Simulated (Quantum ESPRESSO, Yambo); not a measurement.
# CdS (Greenockite): Bethe-Salpeter spectra with Yambo, part 2 of 4

Aim: follow the lowest exciton of CdS (Greenockite) as the mesh is refined.

Quantum ESPRESSO 7.5 and Yambo 5.3.0; PBE and many-body steps on it, plane waves. Known limits of the many-body steps: not at the basis limit; no spin-orbit coupling; coarse k mesh; bindings not settled in the k mesh.

So far. Step 4 (Screening and self-energy, 3×3×2 mesh, 172 bands …): The gap on the mesh goes from 1.22 eV to 2.12 eV, a correction of +0.90 eV. Step 5 (Empty states on the mesh, 3×3×2 mesh, 49 bands): On this mesh the gap is 1.219 eV.

**7. Excitons**

Light makes an electron and a hole together. The Bethe-Salpeter equation adds their screened attraction and their exchange, in a window of bands around the gap.

This step: Bethe-Salpeter equation on PBE with a scissors shift, plane waves, norm-conserving pseudopotentials.

bse3.in reads:

```
optics
bss
bse
em1s
dipoles
rim_cut
RandQpts= 1000000
RandGvec= 1 RL
Chimod= "HARTREE"
BSKmod= "SEX"
BSEmod= "resonant"
BSSmod= "d"
BSENGexx= 20 Ry
BSENGBlk= 4 Ry
% BSEQptR
 1 | 1 |
%
% BSEBands
 21 | 30 |
%
% BEnRange
 0 | 4 | eV
%
% BDmRange
 0.1 | 0.1 | eV
%
BEnSteps= 81
% BLongDir
 1 | 0 | 0 |
%
% BndsRnXs
 9 | 49 |
%
NGsBlkXs= 4 Ry
% LongDrXs
 1 | 1 | 1 |
%
% KfnQP_E
 0.9 | 1.0 | 1.0 |
%
WRbsWF
FFTGvecs= 42 Ry
```

Run with:

```console
OMP_NUM_THREADS=1 mpirun -n 8 yambo -F bse3.in -J bse3 -C bse3 > bse3.log
```

The log of the run:

```text
 Yambo, version 5.3.0

 [02] CORE Variables Setup
 =========================

  [... cell, symmetries and grids as in the set-up ...]

  [02.05] Energies & Occupations
  ==============================

  [X] === General ===
  [X] Electronic Temperature                        :  0.000000  0.000000 [eV K]
  [X] Bosonic    Temperature                        :  0.000000  0.000000 [eV K]
  [X] Finite Temperature mode                       : no
  [X] El. density                                   :  0.52251E+24 [cm-3]
  [X] Fermi Level                                   :  6.936761 [eV]

  [X] === Gaps and Widths ===
  [X] Conduction Band Min                           :  1.218533 [eV]
  [X] Valence Band Max                              :  0.000000 [eV]
  [X] Filled Bands                                  :  26
  [X] Empty Bands                                   :   27   49
  [X] Direct Gap                                    :  1.218533 [eV]
  [X] Direct Gap localized at k                     :  1
  [X] Indirect Gap                                  :  1.218533 [eV]
  [X] Indirect Gap between kpts                     :  1  1
  [X] Last valence band width                       :  1.614494 [eV]
  [X] 1st conduction band width                     :  3.419383 [eV]

 [03] Transferred momenta grid and indexing
 ==========================================

 [BZ sampling] Q-grid is User defined and/or read from the database

 IBZ Q-points                                      :   6
 BZ  Q-points                                      :  18

 K/Q-points units:
 rlu = crystal or reduced units; cc = cartesian coordinates; iku = interal k-units

 Q [1]          [rlu]:  0.000000  0.000000  0.000000
 Q [2]          [rlu]:  0.000000  0.000000 -0.500000
 Q [3]          [rlu]:  0.12044E-16  0.33333       0.0000
 Q [4]          [rlu]:  0.12044E-16  0.33333     -0.50000
 Q [5]          [rlu]:  0.333333  0.333333  0.000000
 Q [6]          [rlu]:  0.333333  0.333333 -0.500000

  [03.01] X + BSE indexes
  =======================

   [03.01.01] Sigma indexes
   ========================

 [04] Coloumb potential Random Integration (RIM)
 ===============================================

  [04.01] RIM initialization
  ==========================

  * Diagonal components only detected *

  8 x (sBL volume)        :  0.164154 [a.u.]
  sBZ random points       :  1000000
  Points outside the sBZ  :   7980387
  RL volume               :  0.369347 [a.u.]
  Integrated volume       :  0.370254 [a.u.]

  [04.02] RIM integrals
  =====================

  Gamma point sphere radius             :  0.099319 [a.u.]
  Points outside the sphere             :   800083
  [Int_sBZ(q=0) 1/q^2]*(Vol_sBZ)^(-1/3) =:  7.699232
                                 should be <:  7.795600

  Summary of Coulomb integrals for non-metallic bands |Q|[au] RIM/Bare

  Q [1] 0.100000E-4 0.987638 * Q [2] 0.247596 0.995591
  Q [3] 0.309345 1.086262 * Q [4] 0.396230 1.048070
  Q [5] 0.535802 1.031296 * Q [6] 0.590244 1.024490

 [05] External/Internal QP corrections
 =====================================

 [QP_apply] Action to be applied: USER defined scissor

  [05.01]  QP corrections report
  ==============================

  [K+QP] === General ===
  [K+QP] Electronic Temperature                     :  0.000000  0.000000 [eV K]
  [K+QP] Bosonic    Temperature                     :  0.000000  0.000000 [eV K]
  [K+QP] Finite Temperature mode                    : no
  [K+QP] El. density                                :  0.52251E+24 [cm-3]
  [K+QP] Fermi Level                                :  0.000000 [eV]

  [K+QP] === Gaps and Widths ===
  [K+QP] Conduction Band Min                        :  2.118533 [eV]
  [K+QP] Valence Band Max                           :  0.000000 [eV]
  [K+QP] Filled Bands                               :  26
  [K+QP] Empty Bands                                :   27   49
  [K+QP] Direct Gap                                 :  2.118533 [eV]
  [K+QP] Direct Gap localized at k                  :  1
[...]

 [11] Game Over & Game summary
```

Numbers from this step:

```yaml
transitions_in_the_window: 432
direct_gap_of_the_transition_levels: 2.119 eV
lowest_state: 1.879 eV
first_strong_exciton_over_a_fiftieth_of_the_strongest_listed: 1.879 eV
binding_of_the_lowest_state_below_the_direct_gap: 0.2397 eV
coulomb_term_of_one_mesh_cell: 0.2830 eV
```

The binding is 0.85 times the screened Coulomb term of one mesh cell (0.28 eV), so it is not shown settled.

The lowest state lies at 1.879 eV, 0.240 eV under the direct gap.

Lines within 3 meV are set at the lowest of them, and the highest group, which the list may cut short, is left out. Lines of the exciton spectrum (strongest = 100):

| position (eV) | lines merged | strength, relative |
| --- | --- | --- |
| 1.879 | 2 | 100 |
| 1.926 | 1 | 0.0 |
| 2.642 | 2 | 0.0 |
| 3.411 | 2 | 0.0 |
| 3.553 | 1 | 0.0 |
| 3.815 | 2 | 54 |
| 3.923 | 2 | 0.0 |
| 3.962 | 4 | 0.3 |
| 4.280 | 2 | 5.3 |
| 4.559 | 2 | 33 |
| 4.601 | 1 | 0.0 |
| 4.701 | 1 | 0.0 |

The ε₂ has structure finer than the step of the table below, so its rows give means over 0.2 eV, whole bins alone (the curve runs from 0 to 4 eV). Peaks (eV: height): BSE 1.90: 46.5, 3.80: 26.0; no electron-hole interaction 2.10: 37.7.

Field along x; broadening 0.1 eV; transition window only. Limits: finite bands, cutoff and mesh; no spin-orbit coupling; coarse k mesh; exciton not shown settled in the k mesh. The ε₂ by photon energy; means over each step:

```
photon energy (eV)    BSE  no electron-hole interaction
               0.2  0.218                         0.144
               0.4  0.272                         0.173
               0.6  0.353                         0.214
               0.8  0.479                         0.273
               1.0  0.698                         0.365
               1.2   1.13                         0.521
               1.4   2.21                         0.820
               1.6   6.29                          1.52
               1.8   30.6                          3.91
               2.0   23.0                          18.8
               2.2   4.86                          24.2
               2.4   2.00                          5.00
               2.6   1.21                          1.83
               2.8  0.942                          1.02
               3.0  0.922                         0.735
               3.2   1.15                         0.642
               3.4   1.96                         0.674
               3.6   5.87                         0.873
               3.8   20.7                          1.54
```

**8. Triplet (no exchange term)**

bse4.in, as its differences from bse3.in of step 7:

```diff
@@ -12,3 +12,3 @@
 BSSmod= "d"
-BSENGexx= 20 Ry
+BSENGexx= 1 RL
 BSENGBlk= 4 Ry
```

Run with:

```console
OMP_NUM_THREADS=1 mpirun -n 8 yambo -F bse4.in -J bse4,bse3_W -C bse4 > bse4.log
```

The log of the run:

```text
 Yambo, version 5.3.0

 [02] CORE Variables Setup
 =========================

  [... cell, symmetries and grids as in the set-up ...]

  [02.05] Energies & Occupations
  ==============================

  [X] === General ===
  [X] Electronic Temperature                        :  0.000000  0.000000 [eV K]
  [X] Bosonic    Temperature                        :  0.000000  0.000000 [eV K]
  [X] Finite Temperature mode                       : no
  [X] El. density                                   :  0.52251E+24 [cm-3]
  [X] Fermi Level                                   :  6.936761 [eV]

  [X] === Gaps and Widths ===
  [X] Conduction Band Min                           :  1.218533 [eV]
  [X] Valence Band Max                              :  0.000000 [eV]
  [X] Filled Bands                                  :  26
  [X] Empty Bands                                   :   27   49
  [X] Direct Gap                                    :  1.218533 [eV]
  [X] Direct Gap localized at k                     :  1
  [X] Indirect Gap                                  :  1.218533 [eV]
  [X] Indirect Gap between kpts                     :  1  1
  [X] Last valence band width                       :  1.614494 [eV]
  [X] 1st conduction band width                     :  3.419383 [eV]

 [03] Transferred momenta grid and indexing
 ==========================================

 IBZ Q-points                                      :   6
 BZ  Q-points                                      :  18

 K/Q-points units:
 rlu = crystal or reduced units; cc = cartesian coordinates; iku = interal k-units

 Q [1]          [rlu]:  0.000000  0.000000  0.000000
 Q [2]          [rlu]:  0.000000  0.000000 -0.500000
 Q [3]          [rlu]:  0.12044E-16  0.33333       0.0000
[...]

 [11] Game Over & Game summary
[key lines of the parts left out:]
```

The lowest triplet lies at 1.841 eV; without spin-orbit coupling triplets are dark, so no spectrum is read.

**9. Empty states on the mesh, 6×6×4 mesh, 49 bands**

This step: Quantum ESPRESSO 7.5; DFT, PBE, plane waves, norm-conserving pseudopotentials.

pw.in reads:

```
&control
  calculation = 'nscf'
  prefix = 'x'
  outdir = 'o'
  pseudo_dir = 'pseudo'
/
&system
  ibrav = 0
  nat = 4
  ntyp = 2
  ecutwfc = 94.0
  nbnd = 49
  force_symmorphic = .true.
/
&electrons
  conv_thr = 1e-9
  electron_maxstep = 80
  diago_full_acc = .true.
  diago_thr_init = 5e-6
/
ATOMIC_SPECIES
  Cd 112.41 Cd.upf
  S 32.06 S.upf
CELL_PARAMETERS angstrom
  4.1370000000 -0.0000000000 0.0000000000
  -2.0685000000 3.5827470955 0.0000000000
  0.0000000000 0.0000000000 6.7144000000
ATOMIC_POSITIONS crystal
  Cd 0.6666666667 0.3333333333 0.0000000000
  Cd 0.3333333333 0.6666666667 0.5000000000
  S 0.6666666667 0.3333333333 0.3750000000
  S 0.3333333333 0.6666666667 0.8750000000
K_POINTS automatic
  6 6 4 0 0 0
```

Run with:

```console
OMP_NUM_THREADS=1 mpirun -n 8 pw.x -nk 4 -in pw.in > pw.out
```

The log of the run:

```text
[banner, memory and clock lines left out]
Program PWSCF v.7.5 starts

     Atomic positions and unit cell read from directory:
     o/x.save/

     Message from routine setup:
     using ibrav=0 with symmetry is DISCOURAGED, use correct ibrav instead

     bravais-lattice index     =            0
     lattice parameter (alat)  =       7.8178  a.u.
     unit-cell volume          =     671.5920 (a.u.)^3
     number of atoms/cell      =            4
     number of atomic types    =            2
     number of electrons       =        52.00
[...]
-0.3322  -0.2403  -0.2403   0.1021   2.5541   6.1680   6.1680   6.8934
[...]
25.8813

          k = 0.0000 0.0000 0.1540 ( 10281 PWs)   bands (ev):

[...]
25.6183

          k = 0.0000 0.0000-0.3081 ( 10360 PWs)   bands (ev):

[...]
13.7494  13.7494  18.1740  18.1740  18.4233  18.4233  18.4233  18.4233
    21.2961  21.2961  21.2961  21.2961  22.5208  22.5208  23.7778  23.7778
    27.6214

          k = 0.0000 0.1925 0.0000 ( 10299 PWs)   bands (ev):

     [... further k-points ...]

     highest occupied, lowest unoccupied level (ev):     6.9368    8.1553

     XML data file, pseudopotentials, collected wavefunctions
```

Run time: 17 s. Hardware: 8 MPI ranks; peak memory 0.61 GiB; 2.1 min of CPU time.

Numbers from this step:

| Item | Value |
| --- | --- |
| gap | 1.219 eV |
| k of the valence top | 0, 0, 0 |
| k of the conduction bottom | 0, 0, 0 |
| least direct gap | 1.219 eV |
| k points computed | 24 |
| lowest point of the top converged band, above the valence top | 17.79 eV |

On this mesh the gap is 1.219 eV.

**10. Conversion and set-up**

This step: Yambo 5.3.0; conversion and set-up on PBE, plane waves, norm-conserving pseudopotentials.

Run with:

```console
(cd o/x.save; p2y > p2y.log; mv SAVE ../..); yambo > setup.log
```

The log of the run:

```text
 Yambo, version 5.3.0

 [02] CORE Variables Setup
 =========================

  [02.01] Unit cells
  ==================

  Cell kind             :  HCP
  Atoms in the cell     :  Cd  S
  number of Cd atoms    :  2
  number of S  atoms    :  2

  List of atomic masses
  Mass of Cd    :  112.4100
  Mass of S     :  32.06000

  List of atomic coordinates    : [cc]
  Cd1       :  3.908898  2.256804  0.000000  order 1
  Cd2       : -0.39089E-09   4.5136       6.3442      order 2
  S1       :  3.908898  2.256804  4.758141  order 3
[...]
Q [ 1]         [rlu]:  0.000000  0.000000  0.000000
 Q [ 2]         [rlu]:  0.000000  0.000000  0.250000
 Q [ 3]         [rlu]:  0.000000  0.000000 -0.500000
[...]
Q [ 8]         [rlu]:  0.12044E-16  0.33333      0.25000
 Q [ 9]         [rlu]:  0.12044E-16  0.33333     -0.50000
 Q [10]         [rlu]: -0.18066E-16 -0.50000       0.0000
     [... 12 further rows ...]
 Q [23]         [rlu]: -0.12044E-16 -0.33333      0.25000
 Q [24]         [rlu]: -0.166667 -0.333333  0.250000

  [03.01] X indexes
  =================

   [03.01.01] Sigma indexes
   ========================

 [06] Game Over & Game summary
```

(Part 2 of 4 ends here.)

[Paths, hosts, dates, memory and timing lines, banners, echoed tables and standing remarks are left out of the program output.]

[Logs are printed without paths, hosts, clocks, repeated set-up lines and the standing remarks that a program may print on its own settings, such as how far it seeks lower states.]

[Runs of the session that timed out or met a known fault of the program may be left out.]

[Hosts, paths, dates, database ids (printed as entryN), source tags and the programs' standing remarks are cut or masked in the printed files.]
